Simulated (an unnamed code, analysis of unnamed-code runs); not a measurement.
# The complex V_Al-H2 in AlAs (F-43m) at charge −1, part 2 of 2

Wanted: the geometry of V_Al-H2 at charge −1 in AlAs (F-43m), and the states that it brings. We take a cell of 54 host atoms with 1 Al taken out and 2 H put in.

unnamed code; plane-wave PAW DFT, PBE; relaxation and single points of a defect supercell at fixed charge in a uniform background.

So far. Step 2 (Relaxation, PBE): Neighbours of the added atoms: H54: As34 1.51, H55 2.12, As18 2.97 Å; H55: As30 1.51, H54 2.12, As18 2.97 Å.

**3. Single point on the relaxed structure**

Level of this step: plane-wave PAW DFT, PBE; single point of a charged defect supercell on the structure relaxed with PBE; PAW set soft_1 (unnamed code).

Defect states can disperse in a cell of this size, so the energy is taken again at a 2×2×2 shifted mesh, on the relaxed structure. This run also reports how far each state near the gap is spread.

The sampling is now a 2×2×2 shifted mesh.

The input, qm1.point/input.yaml:

```yaml
crystal:
  checkpoint: "../qm1.relax_smeared.run"
  host: checkpoint
total_charge: -1
basis:
  ecutwfc: 420
  xc_grid: 2
hamiltonian:
  xc: pbe
  pseudopotentials: { kind: paw, paw: { folder: soft_1 } }
kpoints:
  mp_grid: { grid: [2, 2, 2], shift: [0.5, 0.5, 0.5] }
scf:
  occupations: { method: fermi_dirac, width: 0.01 }
  max_iter: 100
output:
  forces: true
  eigenvalues: true
  charged_corrections:
    epsilon: 9.51
    static_epsilon: 11.54
    defect_position: [0.333333, 0.666667, 0.666667]
  eigenstates: { localisation: true }
  populations: true
  band_densities: [{ bands: [v1, v1] }, { bands: [c1, c1] }]
  write_density: true
  write_potential: true
  volumetric_format: npy
  elf: true
checkpoint:
  read: "../qm1.relax_smeared.run"
  write: "../qm1.point.run"
  compress: false
  write_wavefunctions: false
  write_every: 100000
```

Launch:

```console
> dft run input.yaml --threads 4 --pin off --max-ram 7536MiB --backend cpu --events-out ev --progress --plain --runs-dir out
```

Numbers of over 12 decimals in the logs are rounded to 6 here.

Output:

```text
[...]
crystal.checkpoint: the structure is that of <dir>, a `relax` run, at its step 6: its result, under pbe at a charge of -1 e; 55 atoms read, 0 with a starting moment; crystal.structure_sha256 for this input is
[...]
Crystal: 55 atoms, lattice volume = 1268.332 Å³
Basis set: ecut = 420 eV, 24933 PW (Γ), exchange–correlation on 180×180×180 points (8 copies of the dense FFT grid, shifted against one another)
Bands: 298, of which v1, the nominal top of the filled ones, is band 243 counted from 1 (242 counted from 0)
Symmetry: 1 space group operations
[...]
k-points: 4 of 8 (time reversal used)
[...]
iter 1 solved again at ethr=1.14e-4 eV; its pass at ethr=3.10e-3 eV (dr2=5.56e-1 eV) is discarded
[...]
SCF iter   9: F=-145140.408858 eV  HF=-145140.408858 eV  |F-HF|=1.71e-8  |Δ(HF+E_count)|=   1.96e-8  Δρ=6.86e-7  dr2=1.03e-8  ethr=1.80e-11  ⟨swp⟩=8.8  Hψ=8244  notcnv=0
SCF 1 converged in 9 iterations: F = -145140.408858 eV  dr2 = 1.03e-8
[...]
SCF converged after 9 iterations
Free energy (F): -145140.408858 eV
[...]
Internal energy: -145140.408858 eV  (E = F + TS)
E sigma→0 (E₀):  -145140.408858 eV
Fermi energy:    6.613089 eV
[...]
--- Forces (eV/Å), atoms counted from 1 ---
  atom   1  Al     0.02587140    -0.00298946    -0.00260124
  atom   2  As    -0.00318446    -0.01004528    -0.00996281
  [... 2 atoms left out ...]
  atom   5  Al     0.01250481    -0.01919843    -0.00065374
  [... 7 atoms left out ...]
  atom  13  Al     0.01499894     0.00012540    -0.01896599
  [... 4 atoms left out ...]
  atom  18  As    -0.17097865     0.26609246     0.26925986
  [... 4 atoms left out ...]
  atom  23  Al     0.01533913    -0.00293080     0.01258390
  [... 6 atoms left out ...]
  atom  30  As    -0.02098495    -0.01709753     0.01787468
  atom  31  Al     0.01650255     0.01303465    -0.00269969
  [... 2 atoms left out ...]
  atom  34  As    -0.02164644     0.01701739    -0.01442134
  atom  35  As    -0.17481683    -0.26446514    -0.26737650
  [... 18 atoms left out ...]
  atom  54  H      0.22995230     0.19751945    -0.18927785
  atom  55  H      0.23110703    -0.19118537     0.19962534
  max |Σ_I F_I| component: 1.48e-5 eV/Å
--- Charged-cell corrections in eV (Makov–Payne, q = -1.000 e, ε = 9.510 of the electrons, 11.540 with the ions) ---
[...]
E_corr1          = +0.202009  (monopole, q²α_M/2εL)
  F Makov-Payne    = n/a  (the rows are of the electrons' constant alone; dft place-levels tells what screens the charge)
[...]
--- Band table (eV) ---
[...]
[... further k-points left out ...]
--- Löwdin populations: 55 sites ---
  site symbol       q [e]
     0     Al      2.6409
     1     As     15.3371
  [... 2 atoms left out ...]
     4     Al      2.6464
  [... 7 atoms left out ...]
    12     Al      2.6464
  [... 4 atoms left out ...]
    17     As     15.4365
  [... 4 atoms left out ...]
    22     Al      2.6458
  [... 6 atoms left out ...]
    29     As     15.1590
    30     Al      2.6458
  [... 2 atoms left out ...]
    33     As     15.1589
    34     As     15.4377
  [... 18 atoms left out ...]
    53      H      0.9557
    54      H      0.9557
  spilling = 0.002955 (of n_electrons = 486.000000)
--- Band densities, each state counted as filled ---
  window                                       electrons  max residual (eV)  cut levels
  bands: [v1, v1]                               2.000000             2.9e-9           0
  bands: [c1, c1]                               2.000000             4.2e-4           0
```

Elapsed: 4.5 min, on 4 threads of Arm Neoverse N1, shared host; peak memory 6.1 GiB; 18 min of CPU time.

Under PBE at a 2×2×2 shifted mesh the largest force component on this structure is 0.27 eV/Å, so it isn't at rest in these settings.

From eigenstates.tsv, first k-point; energies on the run's zero. The participation number counts the atoms that a state is spread over, of 55; bands count from 0.

```
spin  band  energy (eV)  occupation  participation  largest share on  share
both   237        5.087        2.00           34.7              As35   0.08
both   238        5.164        2.00           31.7              As35   0.07
both   239        5.288        2.00           17.9              As35   0.17
both   240        5.488        2.00           18.1              As35   0.20
both   241        5.516        2.00           38.4              As35   0.05
both   242        5.871        2.00            7.1              As18   0.33
both   243        7.591        0.00           44.3               Al9   0.04
both   244        7.611        0.00           47.8              Al36   0.03
both   245        7.619        0.00           44.4              Al44   0.04
both   246        7.712        0.00           47.1              Al19   0.04
both   247        7.891        0.00           45.6              Al33   0.04
```

Under PBE at the first k-point of a 2×2×2 shifted mesh, the highest filled state is spread over 7 of 55 atoms, and the lowest empty one, 1.72 eV above it, is spread over 44 of 55 atoms.

Löwdin populations of the atoms near the centre, and their excess over far atoms of the same element, which can also hold differences between inequivalent host sites (the log counts sites from 0):

```
atom  distance from the centre (Å)  electrons  excess
 H54                          1.26      0.956       -
 H55                          1.26      0.956       -
As35                          2.33     15.438   0.098
As18                          2.33     15.437   0.096
As34                          2.77     15.159  -0.181
As30                          2.77     15.159  -0.181
Al31                          3.96      2.646   0.006
Al23                          3.96      2.646   0.006
```

Smooth density of the highest filled band in the bc plane at fractional x = 0.333, through the centre, with atoms of Al and H within 0.45 Å of it.

Ten even steps from '0' (0.00 × 1e-2 Å⁻³) to '9' (9.64 × 1e-2 Å⁻³), each cell a mean:
```
0000000000000000000000000000000000
0000000000000000000000000000000000
0000000000000000000000000000000000
0000000000000000000000111000000000
0000000000000000000000245410000000
0010000000000000000000138972000000
0001000000000000000000014786200000
0000000000000000000000001244200000
0000000000000000000000000011100000
0000000000000000000000000000000000
0000000000000000000000000000000000
0000000000000000000000000000000000
0000000000000000000000000000000000
0000000000000000000000000000000000
0000000000000000000000000000000000
0000000000000000000000000000000000
0000000000000000000000000000000000
0000000000000000000000000000000000
0000000000000000000000000000000000
0000000000000000000000000000000000
0000000000000000000000000000000000
0000000000000000000000000100000000
0000000000000000000000000000000000
0000000000000000000000000000000000
```
Columns run along b (12.2 Å), rows up along c (12.2 Å). Atoms in or near the plane, at fractional coordinates: Al at (0.00, 0.00), Al at (0.01, 0.33), Al at (0.99, 0.67), Al at (0.33, 0.01), Al at (0.33, 0.33), Al at (0.33, 0.67), Al at (0.67, 0.99), Al at (0.67, 0.33), H at (0.71, 0.54), H at (0.54, 0.71).

Smooth density of the lowest empty band in the bc plane at fractional x = 0.333, through the centre, with atoms of Al and H within 0.45 Å of it.

Ten even steps from '0' (0.11 × 1e-3 Å⁻³) to '9' (6.54 × 1e-3 Å⁻³), each cell a mean:
```
1122222233211464322344100122335674
4223322223333465322234310123334577
4322332222222233321122321122333445
3222333222111011111111111012233333
1111233332210000000000000001123332
1000011222110000000000000000011222
0000000111000000000000000000011100
0111112332000121100000000000112210
1133223467511243211000000000112442
3223333357763344321100000000012344
2111222334543223322110000000011223
2111122222221112232221100000112222
2111111222211112223332210000123443
3100011112211111112344310000013565
2100011221111111111232210000012443
0011233454100111123442000001112320
0024555689720122223576200111112332
2135666779973122223467621122222233
2113566677764211222345431123322222
2111245666543111122233320023332222
1110013566532101112232210012333222
1110001245531000111233210001222332
1101111122110011111222210001122221
0011111222000232212231000011234430
```
Columns run along b (12.2 Å), rows up along c (12.2 Å). Atoms in or near the plane, at fractional coordinates: Al at (0.00, 0.00), Al at (0.01, 0.33), Al at (0.99, 0.67), Al at (0.33, 0.01), Al at (0.33, 0.33), Al at (0.33, 0.67), Al at (0.67, 0.99), Al at (0.67, 0.33), H at (0.71, 0.54), H at (0.54, 0.71).

ELF in the bc plane at fractional x = 0.333, through the centre, with atoms of Al and H within 0.45 Å of it. It is the smooth field of the valence electrons, not physical close to the nuclei.

Values, 13 rows by 16 columns, each cell a mean:
```
0.32 0.41 0.30 0.23 0.28 0.35 0.39 0.36 0.25 0.31 0.27 0.25 0.42 0.28 0.28 0.28
0.76 0.78 0.42 0.08 0.22 0.72 0.80 0.44 0.07 0.10 0.58 0.82 0.70 0.30 0.08 0.31
0.69 0.64 0.65 0.52 0.32 0.70 0.65 0.56 0.56 0.17 0.46 0.73 0.64 0.62 0.46 0.39
0.61 0.75 0.68 0.84 0.41 0.48 0.78 0.59 0.86 0.74 0.14 0.60 0.72 0.75 0.78 0.21
0.19 0.45 0.42 0.49 0.34 0.19 0.35 0.36 0.27 0.31 0.09 0.17 0.34 0.52 0.54 0.23
0.75 0.68 0.27 0.06 0.21 0.67 0.78 0.46 0.09 0.02 0.34 0.88 0.53 0.08 0.07 0.33
0.67 0.68 0.63 0.37 0.21 0.59 0.70 0.66 0.49 0.17 0.27 0.65 0.71 0.36 0.16 0.32
0.72 0.72 0.66 0.80 0.45 0.57 0.76 0.64 0.77 0.64 0.39 0.74 0.63 0.67 0.71 0.36
0.26 0.61 0.59 0.64 0.40 0.18 0.50 0.62 0.62 0.62 0.16 0.41 0.71 0.66 0.74 0.26
0.52 0.54 0.27 0.12 0.24 0.49 0.58 0.36 0.13 0.20 0.42 0.54 0.44 0.20 0.17 0.29
0.70 0.76 0.56 0.20 0.17 0.59 0.76 0.67 0.30 0.09 0.46 0.77 0.72 0.41 0.11 0.27
0.73 0.65 0.65 0.72 0.40 0.65 0.71 0.63 0.71 0.46 0.46 0.72 0.62 0.69 0.62 0.38
0.44 0.75 0.67 0.77 0.40 0.28 0.70 0.69 0.72 0.71 0.18 0.58 0.74 0.69 0.79 0.22
```
Columns run along b (12.2 Å), rows up along c (12.2 Å). Atoms in or near the plane, at fractional coordinates: Al at (0.00, 0.00), Al at (0.01, 0.33), Al at (0.99, 0.67), Al at (0.33, 0.01), Al at (0.33, 0.33), Al at (0.33, 0.67), Al at (0.67, 0.99), Al at (0.67, 0.33), H at (0.71, 0.54), H at (0.54, 0.71).

From the caveats of place-levels on the PBE run of this state at a 2×2×2 shifted mesh, each cut to its opening words:

- charge −1: it parts from the run at its places by a charge that spreads by about 2.6 Å along one vector (1.7 Å or more is wide), by its potential at epsilon 9.51, taken [...]
- charge −1: its alignment with the host at atomic sites is doubtful: the mean over the far sites moves by +0.0602 eV from their farther parts to their nearer, more than [...]

**4. Outcome**

```json
{"charge": "−1", "total moment": "none, the run has no spin polarisation", "energy gained in the first finished relaxation of this state as set up": "1.26 eV, from the start as set up", "largest displacement from the places given at the start": "0.30 Å", "atoms nearest to the centre": "H 1.26, H 1.26, As 2.33, As 2.33, As 2.77, As 2.77 Å", "highest filled state at the first k-point": "spread over 7 of 55 atoms", "lowest empty state at the first k-point": "1.72 eV above it, spread over 44 of 55 atoms"}
```

In words: At charge −1 the cell relaxes by 1.26 eV from its start (a figure that depends in part on that start) in its first finished relaxation; after the last one (PBE) atoms stand up to 0.30 Å from the places given at the start; at the first k-point the highest filled state is spread over 7 of 55 atoms and the lowest empty one lies 1.72 eV above it. place-levels (PBE) holds charge −1 at 0 μB (lowest) and 2 μB (1.63 eV over the lowest). The energy fell by 1.257 eV from the randomly displaced start; against the sites as typed, H55 ends farthest off, by 0.30 Å, once the mean shift is taken out. Against a neutral run at the same places, place-levels reads the difference in charge as wide (2.64 Å where it is widest against the cell, wide from 1.72 Å); the carrier so read can be that of either run. What this leaves open: PBE makes the gap too small and tends to spread out bound carriers; force components of up to 0.27 eV/Å remain in a run at the final settings.

[Logs are printed without paths, hosts, clocks, repeated set-up lines and the standing remarks that a program may print on its own settings, such as how far it seeks lower states.]

[Hosts, paths, dates, database ids (printed as entryN), source tags and the programs' standing remarks are cut or masked in the printed files.]

[A defect's name tells the site on which it was built; relaxed atoms can leave that site.]

[For some hosts the program warned that the k-mesh of the response run may be too coarse for force constants and the static dielectric constant; such warnings are not shown here.]
